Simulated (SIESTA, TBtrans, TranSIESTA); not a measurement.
# 1,2-ethanediamine between two Au chains (relaxed at zero bias, lead layers held): electron transport, part 2 of 4

The experiment to be met: break-junction conductances of alkanediamines with 2 to 8 carbon atoms on gold decay with β = 0.91 ± 0.03 per methylene group (Single-molecule circuits with well-defined molecular conductance (2006), arXiv cond-mat/0603281). A study of how the conductance of 1,2-ethanediamine between two Au chains (relaxed at zero bias, lead layers held) changes with the level of theory. The current runs along the third cell vector; the first and last atoms are layers of the leads.

SIESTA 5.4.2, TranSIESTA 5.4.2 and TBtrans 5.4.2; PBE, numerical atomic orbitals (DZP), PseudoDojo norm-conserving files converted to PSML; other levels are named step by step (the session's first sound run).

So far. Step 2 (Relaxation with the leads held): The path lists 18 of the run's 19 geometries; the energy of the last one is missing from the table. From the first geometry to the last the energy changes by -0.481 eV. Step 3 (Bulk run of the lead): SIESTA lists orbital radii in bohr. The longest on the lead's atoms, 6.13 bohr, is 3.24 Å, so two such orbitals overlap up to 6.49 Å; the nearest atoms of layers two apart are 10.40 Å apart.

## 4. Self-consistent junction, 0 V, case PBE, DZP

This step: PBE, numerical atomic orbitals (DZP), PseudoDojo norm-conserving files converted to PSML; open system by non-equilibrium Green functions (TranSIESTA 5.4.2).

System of this step: 1,2-ethanediamine between two Au chains as built, then relaxed. The cell holds 22 atoms: 10 Au, 2 N, 8 H and 2 C. Its edges and angles: a = 9.000 Å, b = 9.000 Å, c = 30.940 Å, α = 90.0°, β = 90.0°, γ = 90.0°. Regions: left electrode layer, 3 atoms (3 Au); scattering region, 16 atoms (4 Au, 2 N, 8 H and 2 C); right electrode layer, 3 atoms (3 Au). Vacuum lies along a and b. The structure's axis is c.

Now the junction itself. A periodic cycle gives a start, then the density is found from Green functions with open boundaries, summed on a complex contour that starts below the deepest valence shell.

Contents of DEV.fdf:

```
SystemLabel DEV
NumberOfAtoms 22
NumberOfSpecies 4
%block ChemicalSpeciesLabel
  1 79 Au
  2 7 N
  3 1 H
  4 6 C
%endblock ChemicalSpeciesLabel
LatticeConstant 1.0 Ang
%block LatticeVectors
  9.000000 0.000000 0.000000
  0.000000 9.000000 0.000000
  0.000000 0.000000 30.940187
%endblock LatticeVectors
AtomicCoordinatesFormat Ang
%block AtomicCoordinatesAndAtomicSpecies
  4.500000 4.500000 1.300000 1
  4.500000 4.500000 3.900000 1
  4.500000 4.500000 6.500000 1
  4.554877 4.500003 9.072276 1
  4.586018 4.500015 11.579699 1
  3.917009 4.500003 13.655447 2
  3.303219 5.333857 13.687058 3
  3.303234 3.666116 13.687064 3
  5.523392 5.394610 14.692150 3
  5.523386 3.605407 14.692166 3
  4.860540 4.500002 14.790513 4
  4.139443 4.500029 16.150005 4
  3.476625 3.605391 16.248240 3
  3.476639 5.394639 16.248245 3
  5.696651 3.666163 17.253535 3
  5.696685 5.333847 17.253515 3
  5.082980 4.499999 17.285160 2
  4.413942 4.500014 19.360898 1
  4.445693 4.499995 21.868205 1
  4.500000 4.500000 24.440187 1
  4.500000 4.500000 27.040187 1
  4.500000 4.500000 29.640187 1
%endblock AtomicCoordinatesAndAtomicSpecies
XC.Functional GGA
XC.Authors PBE
PAO.BasisSize DZP
PAO.EnergyShift 0.01 Ry
PAO.SplitNorm 0.15
Mesh.Cutoff 300 Ry
ElectronicTemperature 300 K
Spin non-polarized
MaxSCFIterations 200
SCF.MustConverge true
SCF.DM.Tolerance 0.002
SCF.H.Tolerance 0.03 eV
TS.SCF.DM.Tolerance 0.0001
TS.SCF.H.Tolerance 2.205e-04 Ry
SCF.Mixer.Method Pulay
SCF.Mixer.Weight 0.1
SCF.Mixer.History 10
WriteMullikenPop 1
%block kgrid.MonkhorstPack
  1 0 0 0.0
  0 1 0 0.0
  0 0 5 0.0
%endblock kgrid.MonkhorstPack
%block TS.Elecs
  Left
  Right
%endblock TS.Elecs
%block TS.Elec.Left
  HS ELEC.TSHS
  chemical-potential Left
  semi-inf-direction -A3
  electrode-position 1
  bulk true
  Eta 0.0001 eV
  Out-of-core true
  tbt.Out-of-core false
%endblock TS.Elec.Left
%block TS.Elec.Right
  HS ELEC.TSHS
  chemical-potential Right
  semi-inf-direction +A3
  electrode-position end -1
  bulk true
  Eta 0.0001 eV
  Out-of-core true
  tbt.Out-of-core false
%endblock TS.Elec.Right
%block TS.ChemPots
  Left
  Right
%endblock TS.ChemPots
%block TS.ChemPot.Left
  mu V/2
  contour.eq
    begin
      C-Left
      T-Left
    end
%endblock TS.ChemPot.Left
%block TS.Contour.C-Left
  part circle
  from -130.0 eV + V/2 to -10 kT + V/2
  points 40
  method g-legendre
%endblock TS.Contour.C-Left
%block TS.Contour.T-Left
  part tail
  from prev to inf
  points 10
  method g-fermi
%endblock TS.Contour.T-Left
%block TS.ChemPot.Right
  mu -V/2
  contour.eq
    begin
      C-Right
      T-Right
    end
%endblock TS.ChemPot.Right
%block TS.Contour.C-Right
  part circle
  from -130.0 eV - V/2 to -10 kT - V/2
  points 40
  method g-legendre
%endblock TS.Contour.C-Right
%block TS.Contour.T-Right
  part tail
  from prev to inf
  points 10
  method g-fermi
%endblock TS.Contour.T-Right
TS.Elecs.Neglect.Principal true
TS.Contours.Eq.Pole 2.5 eV
%block TS.Contours.nEq
  neq
%endblock TS.Contours.nEq
%block TS.Contour.nEq.neq
  part line
  from -|V|/2 - 5 kT to |V|/2 + 5 kT
  delta 0.02 eV
  method mid-rule
%endblock TS.Contour.nEq.neq
SaveElectrostaticPotential true
DM.UseSaveDM true
SolutionMethod transiesta
TS.Voltage 0 eV
TS.SCF.dQ.Converge false
TS.Contours.nEq.Eta 0.005 eV
```

Launch:

```sh
$ OMP_NUM_THREADS=1 mpirun -n 4 siesta DEV.fdf > dzp.scf0.out
```

Output:

```text
[set-up: chosen lines alone; mixer, timer, moment and ruler lines and repeats of a warning are left out throughout]
                           *  WELCOME TO SIESTA  *
reinit: Reading from file DEV.fdf
reinit: System Label: DEV
Semicore shell(s) with  8 electrons included in the valence for Au
# WARNING: This information might be incomplete!
siesta: System type = chain
initatomlists: Number of atoms, orbitals, and projectors:     22   282   322
redata: Spin configuration                          = none
redata: Mesh Cutoff                                 =   300.0000 Ry
redata: Max. number of SCF Iter                     =      200
Total number of electrons:   216.000000
siesta: k-grid: Number of k-points = 3
ts: Voltage                                         =    0.0000 Volts
ts: Electronic temperature                          =  300.000000 K
ts: Solution method                                 =    BTD
ts:           >> Electrodes <<
ts: >> Left
ts:   Semi-infinite direction for electrode         = negative wrt. E3
ts:   Chemical shift                                =    0.000000 eV
ts:   Electronic temperature                        =  300.000000 K
ts:   Bulk H, S in electrode region                 =    T
ts: >> Right
ts:   Semi-infinite direction for electrode         = positive wrt. E3
ts:   Chemical shift                                =    0.000000 eV
ts:   Electronic temperature                        =  300.000000 K
ts:   Bulk H, S in electrode region                 =    T
ts:            >> Residual contour <<
ts:    Number of poles                              =   16
ts:          >> Equilibrium contour <<
 Left principal cell is perfect!
 Right principal cell is perfect!
Attempting to read DM, EDM from TSDE file... Failed...
Attempting to read DM from file... Failed...
transiesta: Initialization run using siesta
InitMesh: MESH = 96 x 96 x 324 = 2985984
InitMesh: Mesh cutoff (required, used) =   300.000   303.072 Ry
[...]
iscf     Eharris(eV)        E_KS(eV)     FreeEng(eV)     dDmax    Ef(eV) dHmax(eV)
   scf:    1   -41147.994832   -41251.486993   -41251.490395  2.902666 -1.187270 20.422516
   scf:    2   -41296.835135   -41278.769719   -41278.817355  0.524756 -2.292384 21.905600
   scf:    3   -41294.581521   -41287.759941   -41287.824680  0.233552 -2.645506 14.158274
   scf:    4   -41312.132171   -41306.250609   -41306.285033  1.554605 -4.638637  9.844078
   scf:    5   -41307.935736   -41307.817048   -41307.831863  0.348531 -4.776052  6.795354
   scf:    6   -41309.417323   -41308.768168   -41308.773675  0.183345 -5.039143  3.016847
   scf:    7   -41309.194272   -41309.051632   -41309.060894  0.088510 -5.149539  0.973394
   scf:    8   -41309.026939   -41309.069071   -41309.099250  0.067259 -5.104789  0.476393
   scf:    9   -41309.110425   -41309.093357   -41309.117584  0.031778 -5.146112  0.238321
   scf:   10   -41309.106755   -41309.101177   -41309.121558  0.016289 -5.162958  0.145686
   scf:   11   -41309.104071   -41309.103127   -41309.122358  0.007164 -5.166869  0.055018
   scf:   12   -41309.101085   -41309.102203   -41309.122912  0.005219 -5.162075  0.051200
   scf:   13   -41309.100078   -41309.101242   -41309.123098  0.003755 -5.163755  0.021541
   scf:   14   -41309.101374   -41309.101311   -41309.123110  0.000812 -5.166053  0.018159
SCF Convergence by DM+H criterion
max |DM_out - DM_in|         :     0.0008124239
max |H_out - H_in|      (eV) :     0.0181587721
SCF cycle converged after 14 iterations
[...]
*  WELCOME TO TRANSIESTA  *
[...]
transiesta: Charge distribution, target =    216.00000
Total charge                  [Q]  :    216.00000
Device                        [D]  :    101.55174
Left                          [E1] :    56.60387
Left                 / device [C1] :     0.39148
Right                         [E2] :    56.60380
Right                / device [C2] :     0.39161
Other                         [O]  :      0.45749
Excess charge                [dQ]  :  5.68434E-14
ts-q:         D        E1        C1        E2        C2         dQ
ts-q:   101.703    56.604     0.417    56.604     0.417  0.202E+00
[...]
iscf     Eharris(eV)        E_KS(eV)     FreeEng(eV)     dDmax    Ef(eV) dHmax(eV)
ts-scf:    1   -48713.035511   -48710.130810   -48710.130810  0.076673 -5.166053  0.848280
ts-q:   101.618    56.604     0.411    56.604     0.411  0.105E+00
ts-scf:    2   -48708.468653   -48709.346824   -48709.346824  0.026471 -5.166053  0.459346
ts-q:   101.602    56.604     0.405    56.604     0.405  0.769E-01
ts-scf:    3   -48708.505363   -48708.939067   -48708.939067  0.012840 -5.166053  0.266771
ts-q:   101.597    56.604     0.397    56.604     0.397  0.570E-01
ts-scf:    4   -48708.092281   -48708.525083   -48708.525083  0.010476 -5.166053  0.081626
ts-q:   101.592    56.604     0.394    56.604     0.394  0.453E-01
ts-scf:    5   -48708.080419   -48708.307996   -48708.307996  0.005166 -5.166053  0.021181
ts-q:   101.598    56.604     0.393    56.604     0.393  0.502E-01
ts-scf:    6   -48708.323657   -48708.313794   -48708.313794  0.002198 -5.166053  0.030855
ts-q:   101.596    56.604     0.394    56.604     0.394  0.480E-01
ts-scf:    7   -48708.281291   -48708.298471   -48708.298471  0.000692 -5.166053  0.005745
ts-q:   101.594    56.604     0.394    56.604     0.394  0.464E-01
ts-scf:    8   -48708.294943   -48708.297384   -48708.297384  0.000794 -5.166053  0.014495
ts-q:   101.595    56.604     0.394    56.604     0.394  0.474E-01
ts-scf:    9   -48708.297258   -48708.296905   -48708.296905  0.000559 -5.166053  0.004204
ts-q:   101.596    56.604     0.393    56.604     0.393  0.479E-01
ts-scf:   10   -48708.293190   -48708.294824   -48708.294824  0.000470 -5.166053  0.002504
ts-q:   101.596    56.604     0.393    56.604     0.393  0.481E-01
ts-scf:   11   -48708.298226   -48708.296462   -48708.296462  0.000073 -5.166053  0.002988
SCF Convergence by DM+H criterion
max |DM_out - DM_in|         :     0.0000727021
max |H_out - H_in|      (eV) :     0.0029883154
     Q(TS) - Q(dev)          :     0.0480822600
SCF cycle converged after 11 iterations
[...]
siesta: E_KS(eV) =           -41310.1007
[...]
Max    1.080875    constrained
[...]
Max    1.080875    constrained
[...]
transiesta: Charge distribution, target =    216.00000
Total charge                  [Q]  :    216.04808
Device                        [D]  :    101.59599
Left                          [E1] :    56.60387
Left                 / device [C1] :     0.39347
Right                         [E2] :    56.60380
Right                / device [C2] :     0.39346
Other                         [O]  :      0.45749
Excess charge                [dQ]  :  4.80823E-02
[...]
siesta: Final energy (eV):
siesta:  Band Struct. =   -6883.964793
siesta:       Kinetic =   12380.022081
siesta:       Hartree =   30345.737377
siesta:         Edftu =       0.000000
siesta:       Eso     =       0.000000
siesta:    Ext. field =       0.000000
siesta:         Exch. =   -7018.413469
siesta:         Corr. =    -430.142569
siesta:     Bulk bias =       0.000000
siesta:   Exch.-corr. =   -7448.556037
siesta:  Ion-electron =  -74458.450350
siesta:       Ion-ion =   -2128.853722
siesta:       Ekinion =       0.000000
siesta: D3 dispersion =       0.000000
siesta:         Total =  -41310.100650
ts:         E-dN  =       0.000000
ts:     Band Stru =   -3029.076310
ts:       Kinetic =    5385.849162
ts:      Ion-elec =  -74862.473241
ts:         Total =  -48708.296462
siesta:         Fermi =      -5.166053
siesta: Atomic forces (eV/Ang):
siesta:      1   -0.023231   -0.000005   -0.198142
siesta:      2    0.016200    0.000006    0.345512
siesta:      3    0.051811    0.000006    0.498824
siesta:      4    0.015487   -0.000009   -1.074973
siesta:      5   -0.053268   -0.000012   -0.005714
siesta:      6   -0.034996   -0.000685   -0.040059
siesta:      7   -0.044899   -0.004501   -0.003210
siesta:      8   -0.044523    0.005095   -0.003302
siesta:      9   -0.021574    0.016423   -0.030773
siesta:     10   -0.021372   -0.016808   -0.030793
siesta:     11   -0.009430    0.000633   -0.023190
siesta:     12    0.011503   -0.001131    0.023726
siesta:     13    0.021241   -0.016357    0.031250
siesta:     14    0.020838    0.017140    0.031342
siesta:     15    0.047034    0.002078    0.003282
siesta:     16    0.046404   -0.003086    0.003458
siesta:     17    0.029627    0.001201    0.038207
siesta:     18    0.052819    0.000008    0.004164
siesta:     19   -0.013529   -0.000036    1.080875
siesta:     20   -0.053122    0.000020   -0.503132
siesta:     21   -0.016395    0.000004   -0.345896
siesta:     22    0.023563   -0.000007    0.198055
siesta: ----------------------------------------
siesta:    Tot    0.000187   -0.000021   -0.000490
[...]
WARNING: BASIS_ENTHALPY and BASIS_HARRIS_ENTHALPY files are deprecated. They will be removed in future releases.
[...]
Mulliken Atomic Populations:
Atom #   charge [q] valence [e]  Species
     1    -0.012048   19.012048  Au
     2    -0.013255   19.013255  Au
     3    -0.004046   19.004046  Au
     4    -0.167497   19.167497  Au
     5    -0.038704   19.038704  Au
     6     0.335088    4.664912  N
     7    -0.086012    1.086012  H
     8    -0.086006    1.086006  H
     9    -0.157540    1.157540  H
    10    -0.157540    1.157540  H
    11     0.363489    3.636511  C
    12     0.363533    3.636467  C
    13    -0.157543    1.157543  H
    14    -0.157545    1.157545  H
    15    -0.086039    1.086039  H
    16    -0.086031    1.086031  H
    17     0.335118    4.664882  N
    18    -0.038676   19.038676  Au
    19    -0.167549   19.167549  Au
    20    -0.004062   19.004062  Au
    21    -0.013286   19.013286  Au
    22    -0.011931   19.011931  Au
--------------------
 Total    -0.048082
[...]
dhscf: Vacuum level (max, mean) =    0.100283   -0.655538 eV
[...]
Job completed
Job completed
```

The job ended after 19 s (4 MPI ranks of Intel Xeon 6975P-C (Granite Rapids), shared host; peak memory 1.2 GiB).

Numbers from this step:

```yaml
orbitals: 282
excess_charge_of_the_open_region: 0.0481 e
```

The open region is not held to a fixed charge; it ends 0.048 electron over neutrality, which can shift levels.

(Part 2 of 4 ends here.)

[Logs are printed without paths, hosts, clocks, repeated set-up lines and the standing remarks that a program may print on its own settings, such as how far it seeks lower states.]

[Hosts, paths, dates, database ids (printed as entryN), source tags and the programs' standing remarks are cut or masked in the printed files.]

[The hand estimate by Mott's formula is printed only where it lies within 25 % of the full integral.]
